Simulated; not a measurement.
## Bands, cutoff and cost in G0W0 for CaH2O2 (Portlandite)

How do accuracy and time trade against each other in G0W0 on CaH2O2 (Portlandite)?

Method: G0W0 on PBEsol, plane waves, PAW.

Report form: the programs' logs are mostly left out.

## 1. Starting point

Symmetry: P-3m1, No. 164, trigonal system. The conventional cell has a = 3.589 Å, b = 3.589 Å, c = 4.911 Å, α = 90.00°, β = 90.00°, γ = 120.00°. Nearest to Ca lie 6 O at 2.36 Å. Nearest to H lie 1 O at 0.97 Å. O has 1 H at 0.97 Å and 3 Ca at 2.36 Å nearest. Farther neighbours and most contacts between anions are not listed.

Geometry: measured cell, ions relaxed with PBEsol. The runs that relaxed it are not among those shown. The default PAW set here is soft_2. Its files were made with PBE.

## 2. 57 empty bands, screening to 60 eV

Now the one-shot GW correction: screening in the RPA, then the self-energy of the levels asked for.

input.yaml reads:

```yaml
crystal:
  lattice:
    - [3.589, 0.0, 0.0]
    - [-1.7945, 3.1081651742, 0.0]
    - [0.0, 0.0, 4.911]
  atoms:
    - { symbol: Ca, position: [0.0, 0.0, 0.0] }
    - { symbol: H, position: [0.3333333333, 0.6666666667, 0.5697504016] }
    - { symbol: H, position: [0.6666666667, 0.3333333333, 0.4302495984] }
    - { symbol: O, position: [0.3333333333, 0.6666666667, 0.7682643583] }
    - { symbol: O, position: [0.6666666667, 0.3333333333, 0.2317356417] }
kpoints:
  mp_grid: { grid: [6, 6, 4] }
hamiltonian:
  xc: pbesol
scf:
  occupations: { method: fixed }
gw:
  n_empty_bands: 57
  ecut_chi: 60
  qp_bands: [v2, c2]
  qp_kpoints: band_edges
  screening: { model: contour_deformation }
```

On the command line:

```sh
$ dft run input.yaml --threads 3 --pin off --max-ram 92160MiB --backend cuda --events-out ev --progress --plain --runs-dir out --devices 1 --max-vram 13GiB
```

Wall time 18 s (1 × NVIDIA H100 80GB HBM3 (shared by 6 runs) with 3 threads of AMD EPYC 7R13 (Zen 3), shared host); peak memory 1 GiB.

This step gave:

| Quantity | Value |
| --- | --- |
| bands summed | 69 |
| RPA ε∞ on this mesh (eigenvalues) | 2.492, 2.704, 2.704 |
| plane waves in the screening matrix | 55 |
| q-points in the mesh | 144 |
| G0W0 gap on the mesh | 6.343 eV |
| k of the valence top | 0, 0, 0 |
| k of the conduction bottom | 0, 0, 0 |
| starting gap on the mesh | 4.027 eV |
| Z at the valence top | 0.7785 |
| Z at the conduction bottom | 0.8533 |
| least direct G0W0 gap on the computed points | 6.343 eV |

The gap on the mesh goes from 4.03 eV to 6.34 eV, a correction of +2.32 eV. Between the two edge states, bare exchange in place of the xc potential would open the gap by 10.32 eV, and correlation takes back 8.00 eV.

## 3. 163 empty bands, screening to 120 eV

Bands and screening cutoff are moved together, since each hides the error of the other.

Edit input.yaml of step 2 so:

```diff
@@ -18,4 +18,4 @@
 gw:
-  n_empty_bands: 57
-  ecut_chi: 60
+  n_empty_bands: 163
+  ecut_chi: 120
   qp_bands: [v2, c2]
```

Run time: 37 s. Hardware: 1 × NVIDIA H100 80GB HBM3 (shared by 6 runs) with 3 threads; peak memory 1.2 GiB; 55 s of CPU time.

Numbers from this step:

* bands summed: 175
* RPA ε∞ on this mesh (eigenvalues): 2.467, 2.665, 2.665
* plane waves in the screening matrix: 183
* q-points in the mesh: 144
* G0W0 gap on the mesh: 6.525 eV
* k of the valence top: 0, 0, 0
* k of the conduction bottom: 0, 0, 0
* starting gap on the mesh: 4.027 eV
* Z at the valence top: 0.7709
* Z at the conduction bottom: 0.8508
* least direct G0W0 gap on the computed points: 6.525 eV

Against the run with 6×6×4 mesh, 57 empty bands, screening to 60 eV, the gap moves by +0.18 eV.

## 4. 351 empty bands, screening to 200 eV

Edit input.yaml of step 3 so:

```diff
@@ -18,4 +18,4 @@
 gw:
-  n_empty_bands: 163
-  ecut_chi: 120
+  n_empty_bands: 351
+  ecut_chi: 200.0
   qp_bands: [v2, c2]
```

The job ended after 59 s (1 × NVIDIA H100 80GB HBM3 (shared by 6 runs) with 3 threads; peak memory 1.7 GiB).

This step gave:

- bands summed: 363
- RPA ε∞ on this mesh (eigenvalues): 2.458, 2.661, 2.661
- plane waves in the screening matrix: 329
- G0W0 gap on the mesh: 6.698 eV
- k of the valence top: 0, 0, 0
- k of the conduction bottom: 0, 0, 0
- starting gap on the mesh: 4.027 eV
- least direct G0W0 gap on the computed points: 6.698 eV

Against the run with 6×6×4 mesh, 163 empty bands, screening to 120 eV, the gap moves by +0.17 eV.

## 5. Changing the k mesh: 6×6×2 mesh, 163 empty bands, screening to 120 eV

Only the mesh changes. It samples the long-range screening, which converges on its own terms. Bands and cutoff differ from the step before, so it is read against an earlier run that matches them.

Edit input.yaml of step 4 so:

```diff
@@ -12,3 +12,3 @@
 kpoints:
-  mp_grid: { grid: [6, 6, 4] }
+  mp_grid: { grid: [6, 6, 2] }
 hamiltonian:
@@ -18,4 +18,4 @@
 gw:
-  n_empty_bands: 351
-  ecut_chi: 200.0
+  n_empty_bands: 163
+  ecut_chi: 120
   qp_bands: [v2, c2]
```

Elapsed: 16 s, on 1 × NVIDIA H100 80GB HBM3 (shared by 6 runs) with 3 threads; peak memory 1.1 GiB; 25 s of CPU time.

This step gave:

```yaml
bands_summed: 175
rpa_eps_infinity_on_this_mesh_eigenvalues: 2.457, 2.673, 2.673
plane_waves_in_the_screening_matrix: 183
g0w0_gap_on_the_mesh: 6.513 eV
k_of_the_valence_top: 0, 0, 0
k_of_the_conduction_bottom: 0, 0, 0
starting_gap_on_the_mesh: 4.028 eV
least_direct_g0w0_gap_on_the_computed_points: 6.513 eV
```

Against the run with 6×6×4 mesh, 163 empty bands, screening to 120 eV, the gap moves by −0.012 eV.

## 6. Changing the frequency model: 6×6×4 mesh, 163 empty bands, screening to 120 eV, plasmon pole

A plasmon pole stands in for the full frequency dependence of the screening; this run shows what that costs in accuracy.

Edit input.yaml of step 5 so:

```diff
@@ -12,3 +12,3 @@
 kpoints:
-  mp_grid: { grid: [6, 6, 2] }
+  mp_grid: { grid: [6, 6, 4] }
 hamiltonian:
@@ -22,2 +22,2 @@
   qp_kpoints: band_edges
-  screening: { model: contour_deformation }
+  screening: { model: godby_needs }
```

Run time: 33 s. Hardware: 1 × NVIDIA H100 80GB HBM3 (shared by 6 runs) with 3 threads; peak memory 1.4 GiB.

Numbers from this step:

* bands summed: 175
* plasmon-pole fit frequency: 24.58 eV
* RPA ε∞ on this mesh (eigenvalues): 2.467, 2.665, 2.665
* plane waves in the screening matrix: 183
* G0W0 gap on the mesh: 6.528 eV
* k of the valence top: 0, 0, 0
* k of the conduction bottom: 0, 0, 0
* starting gap on the mesh: 4.027 eV
* least direct G0W0 gap on the computed points: 6.528 eV

Against the run with 6×6×4 mesh, 163 empty bands, screening to 120 eV, the gap moves by +0.003 eV.

## 7. Changing the files: 6×6×4 mesh, 163 empty bands, screening to 120 eV, hard PAW files

Other atomic data (hard PAW) test the pseudisation: the cutoff goes from 420 to 930 eV, with the same valence electrons.

Edit input.yaml of step 6 so:

```diff
@@ -15,2 +15,3 @@
   xc: pbesol
+  pseudopotentials: { kind: paw, source: dft }
 scf:
@@ -22,2 +23,2 @@
   qp_kpoints: band_edges
-  screening: { model: godby_needs }
+  screening: { model: contour_deformation }
```

The job ended after 51 s (1 × NVIDIA H100 80GB HBM3 (shared by 6 runs) with 3 threads; peak memory 1.4 GiB; 90 s of CPU time).

Numbers from this step:

```
bands summed                                 : 175
RPA ε∞ on this mesh (eigenvalues)            : 2.466, 2.665, 2.665
plane waves in the screening matrix          : 183
G0W0 gap on the mesh                         : 6.535 eV
k of the valence top                         : 0, 0, 0
k of the conduction bottom                   : 0, 0, 0
starting gap on the mesh                     : 4.030 eV
least direct G0W0 gap on the computed points : 6.535 eV
```

Against the run with 6×6×4 mesh, 163 empty bands, screening to 120 eV, the gap moves by +0.009 eV.

## 8. Side by side

Times are wall times on 1 × NVIDIA H100 80GB HBM3 (shared by 6 runs) with 3 threads of AMD EPYC 7R13 (Zen 3), shared host, good to a factor of about two.

| mesh | files | frequency | bands summed | cutoff (eV) | start (eV) | G0W0 (eV) | time | host memory (GiB) |
| --- | --- | --- | --- | --- | --- | --- | --- | --- |
| 6×6×4 | default PAW | contour deformation | 69 | 60 | 4.027 | 6.343 | 18 s | 1.0 |
| 6×6×4 | default PAW | contour deformation | 175 | 120 | 4.027 | 6.525 | 37 s | 1.2 |
| 6×6×4 | default PAW | contour deformation | 363 | 200 | 4.027 | 6.698 | 59 s | 1.7 |
| 6×6×2 | default PAW | contour deformation | 175 | 120 | 4.028 | 6.513 | 16 s | 1.1 |
| 6×6×4 | default PAW | plasmon pole | 175 | 120 | 4.027 | 6.528 | 33 s | 1.4 |
| 6×6×4 | hard PAW | contour deformation | 175 | 120 | 4.030 | 6.535 | 51 s | 1.4 |

How the two edges are built up, in eV (the quasiparticle level is the starting level plus Σx plus Σc less Vxc):

```csv
run,edge,start,Σx,Σc,Vxc,Z,QP
69 bands,valence top,2.78,-26.14,4.69,-20.23,0.78,1.57
69 bands,conduction bottom,6.81,-6.17,-3.31,-10.58,0.85,7.91
175 bands,valence top,2.78,-26.14,4.44,-20.23,0.77,1.32
175 bands,conduction bottom,6.81,-6.17,-3.37,-10.58,0.85,7.84
363 bands,valence top,2.78,-26.14,4.21,-20.23,0.77,1.09
363 bands,conduction bottom,6.81,-6.17,-3.43,-10.58,0.85,7.79
```

## 9. Results

```
69 bands, 60 eV                     : 6.343 eV
175 bands, 120 eV                   : 6.525 eV
363 bands, 200 eV                   : 6.698 eV
estimated limit in bands and cutoff : 6.86 eV
mesh and start                      : 6×6×4, PBEsol
```

**Reading.** A line in one over the bands through the two highest rungs gives 6.86 eV, +0.16 eV from the top rung; the pair below gives 6.64 eV, so the estimate is still climbing. The rungs stand 0.52 eV (69 bands), 0.33 eV (175 bands) and 0.16 eV (363 bands) from it. From 69 to 363 bands the gap moves by +0.35 eV while the time grows 3.3-fold. Σc changes by −0.48 eV at the valence top and −0.12 eV at the conduction bottom, so the valence edge carries most of the change. On the 6×6×2 mesh in place of 6×6×4 the gap differs by −0.01 eV, of which +0.0001 eV is already in the start. The plasmon-pole model gives +0.003 eV against contour deformation, 0 % of the correction. Hard PAW files move the gap by +0.01 eV at equal bands and cutoff, +0.003 eV of it in the start.

[Paths, hosts, dates, memory and timing lines, banners, echoed tables and standing remarks are left out of the program output.]

[Logs are printed without paths, hosts, clocks, repeated set-up lines and the standing remarks that a program may print on its own settings, such as how far it seeks lower states.]

[Runs of the session that timed out or met a known fault of the program may be left out.]

[Cells called generated may have been cut or substituted from an entry of the Crystallography Open Database or the Materials Project.]

[Hosts, paths, dates, database ids (printed as entryN), source tags and the programs' standing remarks are cut or masked in the printed files.]
